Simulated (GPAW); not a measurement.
# A GW chain in GPAW: CdI2 (P-3m1)

How does a plane-wave GW calculation on CdI2 (P-3m1) run from the first input to the gap?

Calculated with GPAW 26.7.0; PBE and many-body steps on it, plane waves.

## (1) Starting point

Symmetry: P-3m1, No. 164, trigonal system. The conventional cell has a = 4.244 Å, b = 4.244 Å, c = 6.859 Å, α = 90.00°, β = 90.00°, γ = 120.00°. Cd has 6 I at 2.99 Å nearest. Nearest to I lie 3 Cd at 2.99 Å. Farther neighbours and most contacts between anions are not listed.

The cell and positions come from the Crystallography Open Database and are kept as given unless a step says otherwise. Spin-orbit coupling is left out unless a step names it.

## (2) Ground state

This step: GPAW 26.7.0; DFT, PBE, plane waves, PAW.

The ground-state density comes first.

run.py

```python
import json
import numpy as np
from gpaw.mpi import world
from ase import Atoms
from gpaw import GPAW, PW, FermiDirac

atoms = Atoms(['Cd', 'I', 'I'],
    cell=[[4.2440000000, 0.0000000000, 0.0000000000],
      [-2.1220000000, 3.6754118137, 0.0000000000],
      [0.0000000000, 0.0000000000, 6.8590000000]],
    scaled_positions=[[0.0000000000, 0.0000000000, 0.0000000000],
      [0.3333333333, 0.6666666667, 0.2492000000],
      [0.6666666667, 0.3333333333, 0.7508000000]],
    pbc=(True, True, True))
calc = GPAW(mode=PW(450),
    xc='PBE',
    kpts={'size': (6, 6, 4), 'gamma': True},
    occupations=FermiDirac(0.001),
    nbands=-7,
    convergence={'density': 1e-6, 'bands': -3},
    maxiter=100,
    txt='gs.txt')
atoms.calc = calc
res = {'energy': atoms.get_potential_energy()}
kpts = calc.get_ibz_k_points()
res['kpts'] = kpts
res['eigenvalues'] = [calc.get_eigenvalues(kpt=k) for k in range(len(kpts))]
res['n_electrons'] = calc.get_number_of_electrons()
calc.write('gs.gpw')

if world.rank == 0:
    with open('result.json', 'w') as f:
        json.dump(res, f, default=lambda x: x.tolist())
```

Command:

```
mpirun -n 4 gpaw python run.py
```

Numbers of over 12 decimals in the logs are rounded to 6 here.

The log of the run:

```text
__  _  _
 | _ |_)|_||  |
 |__||  | ||/\| - 26.7.0

Input parameters:
  mode=PW(ecut=450.000000),
  convergence={'density': 1e-06, 'bands': -3},
  kpts=MonkhorstPack(size=(6, 6, 4), gamma=True),
  maxiter=100,
  nbands=-7,
  occupations=Occupations(name='fermi-dirac', width=0.001, fixmagmom=False),
  xc=XC(name='PBE')
  [... matrices ...]
Diagonalizing LCAO Hamiltonian
Converting LCAO to pw mode

             I

         I

       Cd

Atoms  # Å, Bohr magnetons
|   | symbol |         x |        y |        z |    initial magnetic moments |
| 0 |     Cd |  0.000000 | 0.000000 | 0.000000 | ( 0.0000,  0.0000,  0.0000) |
| 1 |      I | -0.000000 | 2.450275 | 1.709263 | ( 0.0000,  0.0000,  0.0000) |
| 2 |      I |  2.122000 | 1.225137 | 5.149737 | ( 0.0000,  0.0000,  0.0000) |

Unit cell  # Å
| periodic |         x |        y |        z |  lengths |     angles |
|      yes |  4.244000 | 0.000000 | 0.000000 | 4.244000 |  90.000000 |
|      yes | -2.122000 | 3.675412 | 0.000000 | 4.244000 |  90.000000 |
|      yes |  0.000000 | 0.000000 | 6.859000 | 6.859000 | 120.000000 |

Number of symmetries: 12
Symmetry operations  # r_c * U_cc + t_c -> r_c
|    | kind |            matrix            |
|  0 |  σ   |  1, 1, 0,  0,-1, 0,  0, 0, 1 |
|  1 |  S6  |  1, 1, 0, -1, 0, 0,  0, 0,-1 |
|  2 |  E   |  1, 0, 0,  0, 1, 0,  0, 0, 1 |
|  3 |  C2  |  1, 0, 0, -1,-1, 0,  0, 0,-1 |
|  4 |  C2  |  0, 1, 0,  1, 0, 0,  0, 0,-1 |
|  5 |  C3  |  0, 1, 0, -1,-1, 0,  0, 0, 1 |
|  6 |  S6  |  0,-1, 0,  1, 1, 0,  0, 0,-1 |
|  7 |  σ   |  0,-1, 0, -1, 0, 0,  0, 0, 1 |
|  8 |  σ   | -1, 0, 0,  1, 1, 0,  0, 0, 1 |
|  9 |  i   | -1, 0, 0,  0,-1, 0,  0, 0,-1 |
| 10 |  C3  | -1,-1, 0,  1, 0, 0,  0, 0, 1 |
| 11 |  C2  | -1,-1, 0,  0, 1, 0,  0, 0,-1 |

BZ-sampling:
  Number of BZ points: 144
  Number of IBZ points: 24

  Monkhorst-Pack size: [6, 6, 4]
  Monkhorst-Pack shift: [0.083333, 0.083333, 0.125]

K-points  # in reciprocal-cell coordinates
|     |                                coordinates |     weight |
|   0 | (  0.00000000,   0.00000000,   0.00000000) | 0.00694444 |
|   1 | (  0.00000000,   0.00000000,   0.25000000) | 0.01388889 |
|   2 | (  0.00000000,   0.00000000,   0.50000000) | 0.00694444 |
|   3 | (  0.16666667,   0.00000000,  -0.25000000) | 0.04166667 |
|   4 | (  0.16666667,   0.00000000,   0.00000000) | 0.04166667 |
|   5 | (  0.16666667,   0.00000000,   0.25000000) | 0.04166667 |
|   6 | (  0.16666667,   0.00000000,   0.50000000) | 0.04166667 |
|   7 | (  0.33333333,  -0.16666667,   0.00000000) | 0.04166667 |
|   8 | (  0.33333333,  -0.16666667,   0.25000000) | 0.08333333 |
|   9 | (  0.33333333,  -0.16666667,   0.50000000) | 0.04166667 |
| ... |                                            |            |
|  23 | (  0.50000000,   0.50000000,   0.50000000) | 0.02083333 |

Plane wave coefficients: 2340
Cutoff: 450.000000 eV

Spin-components: 1 (collinear spins)
Bands:           20
Projectors:      16
Spin-degeneracy: 2
Datatype:        complex128

  Storage: CPU
  Wave functions: 17_825_280 bytes (4_456_320 per core)
  Projectors: 20_499_072 bytes (5_124_768 per core)
  [... matrices ...]
Parallelization:
  kpt:    4
  domain: 1
  band:   1

Density:
  Valence electrons: 26.0
  Components: 1
  Grid points: [21 21 35]
  Charge: 0.0  # |e|

Potential:
  Grid points: [21 21 35]

species:
  Cd:
    name:    Cadmium
    Z:       48.0
    valence: 12
    core:    36
    charge:  0.0  # [|e|]
    compensation charges:
      type: gauss
      rc: 0.38  # [Å]
      lmax: 2
    cutoffs:
      filter: 2.12  # [Å]
      core: 2.62  # [Å]
    projectors
    | kind |    occ | energy [eV] | rcut [Å] |
    |   5s |  2.000 |      -5.655 |    1.191 |
    |   5p |  0.000 |      -1.186 |    1.228 |
    |   4d | 10.000 |     -11.739 |    1.164 |
    |    s |        |      21.556 |    1.191 |
    |    p |        |      26.026 |    1.228 |
    |    d |        |      15.473 |    1.164 |

    Using partial waves for Cd as LCAO basis

  I:
    name:    Iodine
    Z:       53.0
    valence: 7
    core:    46
    charge:  0.0  # [|e|]
    compensation charges:
      type: gauss
      rc: 0.37  # [Å]
      lmax: 2
    cutoffs:
      filter: 2.06  # [Å]
      core: 2.90  # [Å]
    projectors
    | kind |    occ | energy [eV] | rcut [Å] |
    |   5s |  2.000 |     -17.382 |    1.164 |
    |   5p |  5.000 |      -7.088 |    1.164 |
    |    s |        |       9.829 |    1.164 |
    |    p |        |      20.123 |    1.164 |
    |    d |        |       0.000 |    1.164 |

    Using partial waves for I as LCAO basis

Reference energy: -539254.709669  # eV

eigensolver:
  PPCG
  Converge bands: -3
  niter=2

density mixing:
  MSR1-Mixer
  Pratt-step length: 0.05
  Maximum mixing coefficient: 0.75
  Old densities: 10
  SVD Regularization: 0.005
  Good broyden scale: 1.0
  Trust region scale: 1.0
  Backstep threshold: 4.0
  History deletion threshold: 6.0
  Fourier metric: weight=20.0, sigma=0.015

occupation numbers:
  Fermi-Dirac:
    width: 0.0010  # eV

poisson solver:
  ecut: 3600.000000  # eV

xc functional:
  name: PBE with 2 nearest neighbor stencil

Initialization done in: 1.082 s

convergence criteria:
- Maximum integral of absolute [dens]ity change: 1e-06 electrons / valence electron
- Maximum [total energy] change in last 3 cyles: 0.0005 eV / valence electron
- Maximum integral of absolute [eigenst]ate change: 4e-08 eV^2 / valence electron
maximum number of iterations: 100

SCF iterations
|iter     |     time |      energy | eigst |  dens |
|iter:   1|  |   -5.939395 | +0.48 |       |
|iter:   2|  |   -5.859430 | -0.66 | -1.32 |
|iter:   3|  |   -5.615463 | -1.43 | -1.36 |
|iter:   4|  |   -5.612989 | -3.26 | -1.88 |
|iter:   5|  |   -5.613009c| -3.89 | -2.44 |
|iter:   6|  |   -5.613037c| -5.49 | -3.08 |
|iter:   7|  |   -5.613039c| -6.50 | -3.67 |
|iter:   8|  |   -5.613039c| -7.34 | -4.10 |
|iter:   9|  |   -5.613039c| -7.68c| -4.72 |
|iter:  10|  |   -5.613039c| -8.46c| -5.43 |
|iter:  11|  |   -5.613039c| -9.07c| -6.13c|

Converged in 11 steps
SCF loop duration: 5.775 s (0.525 s/step)
Energy contributions relative to reference atoms: (reference = -539254.709669)
  [... matrices ...]
Energy contributions:
  Kinetic:          24.831608
  Coulomb:         -22.098768
  Zero:              0.057980
  External:          0.000000
  Xc:               -8.403860
  Entropy:          -0.000000
  Spinorbit:         0.000000
  ----------------------------
  Free energy:      -5.613039
  Extrapolated:     -5.613039

dipole moment: (-6.938944, -12.018604, -22.428943)  # |e|*Ang

Fermi level: 4.311
Eigenvalues  # (at kpt = [0.000, 0.000, 0.000])
| band index |      eig [eV] | occ [0-2] |
|          0 |        -9.208 |     2.000 |
|        ... |               |           |
|          5 |        -4.432 |     2.000 |
|          6 |        -4.432 |     2.000 |
|          7 |        -0.840 |     2.000 |
|          8 |         2.578 |     2.000 |
|          9 |         2.578 |     2.000 |
|         10 |         2.746 |     2.000 |
|         11 |         2.746 |     2.000 |
|         12 |         2.758 |     2.000 |
|         13 |         5.396 |     0.000 |
|         14 |         7.359 |     0.000 |
|         15 |         9.255 |     0.000 |
|         16 |         9.255 |     0.000 |
|         17 |        11.361 |     0.000 |
|         18 |        12.034 |     0.000 |
|         19 |        12.150 |     0.000 |

Gap: 2.404 eV
Transition (v -> c):
  (s=0, k=2, n=12, [0.00, 0.00, 0.50]) -> (s=0, k=23, n=13, [0.50, 0.50, 0.50])
Direct/indirect transitions are different
Direct gap: 2.637 eV
Transition at: (s=0, k=0, n=12, [0.00, 0.00, 0.00])
# Writing to gs.gpw (mode='')
  [... matrices ...]
```

Wall time 9.1 s (4 MPI ranks of Arm Neoverse V1, shared host); peak memory 0.67 GiB.

This step gave:

```
total energy               : -5.613 eV
gap                        : 2.404 eV
k of the valence top       : 0, 0, 0.5
k of the conduction bottom : 0.5, 0.5, 0.5
least direct gap           : 2.637 eV
```

The gap is indirect, with the least direct gap 0.23 eV higher.

## (3) Empty states on the mesh, 3×3×2 mesh, 370 bands

The sums over transitions need many empty states on a uniform mesh; this step solves for them.

run.py

```python
import json
import numpy as np
from gpaw.mpi import world
from gpaw import GPAW

calc = GPAW('gs.gpw').fixed_density(kpts={'size': (3, 3, 2), 'gamma': True},
    parallel={'domain': 1, 'band': 1},
    txt='nscf.txt')
calc.diagonalize_full_hamiltonian(nbands=370)
calc.write('full.gpw', mode='all')
res = {}
kpts = calc.get_ibz_k_points()
res['kpts'] = kpts
res['eigenvalues'] = [calc.get_eigenvalues(kpt=k) for k in range(len(kpts))]
res['n_electrons'] = calc.get_number_of_electrons()

if world.rank == 0:
    with open('result.json', 'w') as f:
        json.dump(res, f, default=lambda x: x.tolist())
```

Command:

```
mpirun -n 4 gpaw python run.py
```

The log of the run:

```text
Diagonalizing LCAO Hamiltonian
Converting LCAO to pw mode
convergence criteria:
- Maximum integral of absolute [eigenst]ate change: 4e-08 eV^2 / valence electron
maximum number of iterations: 100

SCF iterations
|iter     |     time |      energy | eigst |  dens |
|iter:   1|  |             | +0.37 |       |
|iter:   2|  |             | -0.61 |       |
|iter:   3|  |             | -1.99 |       |
|iter:   4|  |             | -3.36 |       |
|iter:   5|  |             | -4.47 |       |
|iter:   6|  |             | -5.78 |       |
|iter:   7|  |             | -6.89 |       |
|iter:   8|  |             | -7.57c|       |
SCF steps: 8
  __  _  _
 | _ |_)|_||  |
 |__||  | ||/\| - 26.7.0

Input parameters:
  mode=PW(ecut=450.000000),
  convergence={'density': 1e-06, 'bands': -3},
  gpts=array([21, 21, 35]),
  kpts=MonkhorstPack(size=(3, 3, 2), gamma=True),
  maxiter=100,
  nbands=20,
  occupations=Occupations(name='fermi-dirac', width=0.001, fixmagmom=False),
  parallel={'domain': 1, 'band': 1},
  xc=XC(name='PBE')
Matrix size: 2321x2321
# Writing to full.gpw (mode='all')
  [... matrices ...]

timing:  # [seconds]
  Total: 32.566  # ━━━━━━━━━━━━━━━━━━━━━━━━━━━━━━━━━━━━━━━━━━━━━━━━━━━━━━━━━━
```

Wall time 37 s (4 MPI ranks); peak memory 2 GiB.

This step gave:

```yaml
gap: 2.504 eV
k_of_the_valence_top: 0, 0, 0.5
k_of_the_conduction_bottom: 0, 0, 0
least_direct_gap: 2.637 eV
k_points_computed: 6
lowest_point_of_the_top_converged_band_above_the_valence_top: 122.2746 eV
```

On this mesh the gap is 2.504 eV. The earlier step found 2.404 eV, so this mesh misses an edge.

## (4) Screening and self-energy, 3×3×2 mesh, 167 bands, screening to 78 eV

Now the one-shot GW correction: screening in the RPA, then the self-energy of the levels asked for.

This step: G0W0 on PBE, plane waves, PAW.

run.py

```python
import json
import numpy as np
from gpaw.mpi import world
from gpaw.response.g0w0 import G0W0

gw = G0W0('full.gpw',
    filename='gw',
    kpts=[0, 1],
    bands=(11, 15),
    ecut=78,
    nbands=167,
    integrate_gamma='WS',
    ppa=True)
gw.calculate()
res = {mode: {k: v for k, v in r.items() if k != 'sigma_eskwn'}
       for mode, r in gw.all_results.items()}

if world.rank == 0:
    with open('result.json', 'w') as f:
        json.dump(res, f, default=lambda x: x.tolist())
```

Command:

```
mpirun -n 4 gpaw python run.py
```

The log of the run:

```text
Using integrator: PointIntegrator
FrequencyGridDescriptor(from 0.000+0.000j to 0.000+27.211j eV, 2 points)
Nonperiodic BCs:  [False False False]
Using integrator: PointIntegrator
FrequencyGridDescriptor(from 0.000+0.000j to 0.000+27.211j eV, 2 points)
Nonperiodic BCs:  [False False False]
  ___  _ _ _
 |   || | | |
 | | || | | |
 |__ ||_____|
 |___|

BZ k-points: Symmetries present (total): 12

  [... matrices ...]
18 k-points: 3 x 3 x 2 Monkhorst-Pack grid + [0.000000,0.000000,1/4]
6 k-points in the irreducible part of the Brillouin zone
       k-points in crystal coordinates                weights
   0:     0.00000000    0.00000000    0.00000000          1/18
   1:     0.00000000    0.00000000    0.50000000          1/18
   2:     0.33333333    0.00000000    0.00000000          6/18
   3:     0.33333333    0.00000000    0.50000000          6/18
   4:     0.33333333    0.33333333    0.00000000          2/18
   5:     0.33333333    0.33333333    0.50000000          2/18

Distributing spins, k-points and bands (1 x 2 x 4) over 4 processes
Number of blocks: 1

Quasi particle states:
k-points (IBZ indices): [0, 1]
Band range: (11, 15)
  [... matrices ...]
Computational parameters:
Plane wave cut-off: 78 eV
Number of bands: 167
Coulomb cutoff: None
Broadening: 0.1 eV

fxc modes: GW
Kernel: RPA
Using Godby-Needs plasmon-pole approximation:
  Fitting energy: i*E0, E0 = 1.000 Hartree
Summing all q:

Calculating screened Coulomb potential
No Coulomb truncation
FrequencyGridDescriptor(from 0.000+0.000j to 0.000+27.211j eV, 2 points)
Removing empty qpoint cache files...

Calculating chi0 body with:
    Ground state adapter containing:
    Number of spins: 1
    Number of kpoints: 18
    Number of irreducible kpoints: 6
    Number of completely occupied states: 13
    Number of partially occupied states: 13
    Occupied states memory: 3.061752 M / cpu

    Linear response parametrization:
    q_c: [0.0, 0.0, 0.0]
    Number of frequency points: 2
    Planewave cutoff: 78.0
    Number of bands: 167
    Number of planewaves: 159
    Broadening (eta): 1e-06
    comm.size: 4
    kncomm.size: 4
    blockcomm.size: 1

    Memory estimate of potentially large arrays:
        chi0_wGG: 0.771515 M / cpu
Integrating chi0 body.

Symmetries of q_c:
    Direct symmetries (Uq -> q): 12
    Indirect symmetries (TUq -> q): 0
In total 12 allowed symmetries.

  [... matrices ...]
6 groups of equivalent kpoints. 66.666667% reduction.

Integral kind: response function
Integrating chi0 head and wings.

Symmetries of q_c:
    Direct symmetries (Uq -> q): 12
    Indirect symmetries (TUq -> q): 0
In total 12 allowed symmetries.

  [... matrices ...]
6 groups of equivalent kpoints. 66.666667% reduction.

Integral kind: response function wings

Calculating chi0 body with:
    Ground state adapter containing:
    Number of spins: 1
    Number of kpoints: 18
    Number of irreducible kpoints: 6
    Number of completely occupied states: 13
    Number of partially occupied states: 13
    Occupied states memory: 3.061752 M / cpu

[... the further q-points ...]

Results:
f:      Occupation numbers
eps:     KS-eigenvalues [eV]
vxc:     KS vxc [eV]
exx:     Exact exchange [eV]
sigma:   Self-energies [eV]
dsigma:  Self-energy derivatives
Z:       Renormalization factors
qp:      QP-energies [eV]

k-point 0 (0): (0.000, 0.000, 0.000)                GW
band       f     eps     vxc     exx   sigma  dsigma       Z      qp
                                                                   GW
  11   1.000   2.746 -16.015 -18.843   2.019  -0.255   0.797   2.101
  12   1.000   2.758 -15.114 -17.773   1.878  -0.257   0.795   2.137
  13   0.000   5.396 -13.292  -9.172  -3.362  -0.219   0.820   6.018
  14   0.000   7.359  -9.936  -5.792  -3.683  -0.214   0.824   7.739

k-point 1 (1): (0.000, 0.000, 0.500)                GW
band       f     eps     vxc     exx   sigma  dsigma       Z      qp
                                                                   GW
  11   1.000   2.892 -16.234 -19.005   1.990  -0.253   0.798   2.269
  12   1.000   2.892 -16.234 -19.005   1.990  -0.253   0.798   2.269
  13   0.000   6.519 -14.884 -10.473  -3.442  -0.230   0.813   7.307
  14   0.000   7.413 -10.297  -6.073  -3.718  -0.213   0.824   7.830
```

Wall time 25 s (4 MPI ranks); peak memory 1.3 GiB; 98 s of CPU time.

This step gave:

```yaml
g0w0_gap_on_the_points_computed: 3.749 eV
least_direct_g0w0_gap_on_the_computed_points: 3.881 eV
z_at_the_valence_top: 0.7979
z_at_the_conduction_bottom: 0.8203
starting_gap_on_the_mesh: 2.504 eV
k_of_the_valence_top: 0, 0, 0.5
k_of_the_conduction_bottom: 0, 0, 0
```

The gap on the mesh goes from 2.50 eV to 3.75 eV, a correction of +1.25 eV. The start differs from the 2.40 eV found before because the two sample other k points.

Limits: finite bands, cutoff and mesh; no spin-orbit coupling; coarse k mesh. v1 is the top filled band, c1 the lowest empty one. Levels before and after the correction, in eV, zero at the valence-band top of each column:

|  | conduction bottom | valence top |
| --- | --- | --- |
| Kohn-Sham | 2.50 | 0.00 |
| G0W0 | 3.75 | 0.00 |

```
                     level  energy (eV)
Kohn-Sham             Γ v2       -0.146
Kohn-Sham             Γ v1       -0.134
Kohn-Sham             Γ c1        2.504
Kohn-Sham             Γ c2        4.467
Kohn-Sham  (0 0 0.5) v2-v1        0.000
Kohn-Sham     (0 0 0.5) c1        3.627
Kohn-Sham     (0 0 0.5) c2        4.521
     G0W0             Γ v2       -0.169
     G0W0             Γ v1       -0.132
     G0W0             Γ c1        3.749
     G0W0             Γ c2        5.470
     G0W0  (0 0 0.5) v2-v1        0.000
     G0W0     (0 0 0.5) c1        5.038
     G0W0     (0 0 0.5) c2        5.561
```

## (5) Where the time went

Times are wall times on 4 MPI ranks of Arm Neoverse V1, shared host, good to a factor of about two.

| step | time | share | memory (GiB) |
| --- | --- | --- | --- |
| ground state | 9.1 s | 13 % | 0.67 |
| empty states on the mesh | 37 s | 52 % | 2.0 |
| screening and self-energy | 25 s | 35 % | 1.3 |

## (6) Outcome

```json
{
  "PBE gap": "2.40 eV, indirect",
  "G0W0 gap on the mesh": "3.75 eV",
  "G0W0 gap over the zone (rigid shift)": "3.65 eV",
  "GW settings": "3×3×2 mesh, 167 bands, screening to 78 eV, Godby-Needs plasmon pole",
  "known limits": "not at the basis limit; no spin-orbit coupling; coarse k mesh"
}
```

What this shows: G0W0 moves the gap on the mesh from 2.50 eV to 3.75 eV (+1.25 eV), with Z of 0.80 and 0.82 at the edges. The mesh misses the band edges by 0.10 eV in all; a rigid shift gives 3.65 eV for the zone. Only 2 of the mesh's irreducible points were corrected, so a valley elsewhere could overtake. Bands and cutoff are finite, so the gap is not at the basis limit. The miss can reach some tenths of an eV and take either sign; the mesh is an error of its own. These stock PAW sets were not made for GW; the filled d or f shell of I lies in the frozen core, which bears on start and correction. In the G0W0 run levels were corrected at 2 k points alone, so a gap called «on the mesh» is the least over those, and an edge elsewhere would be missed. A denser mesh or path gives a starting gap of 2.40 eV: the GW mesh misses a band edge, so its gaps are not the fundamental one. The 3×3×2 mesh is coarse for this cell, which bears on the long-range parts of exchange and screening. The many-body steps are scalar-relativistic: spin-orbit coupling is not in them.

[Paths, hosts, dates, memory and timing lines, banners, echoed tables and standing remarks are left out of the program output.]

[Logs are printed without paths, hosts, clocks, repeated set-up lines and the standing remarks that a program may print on its own settings, such as how far it seeks lower states.]

[Runs of the session that timed out or met a known fault of the program may be left out.]

[Hosts, paths, dates, database ids (printed as entryN), source tags and the programs' standing remarks are cut or masked in the printed files.]
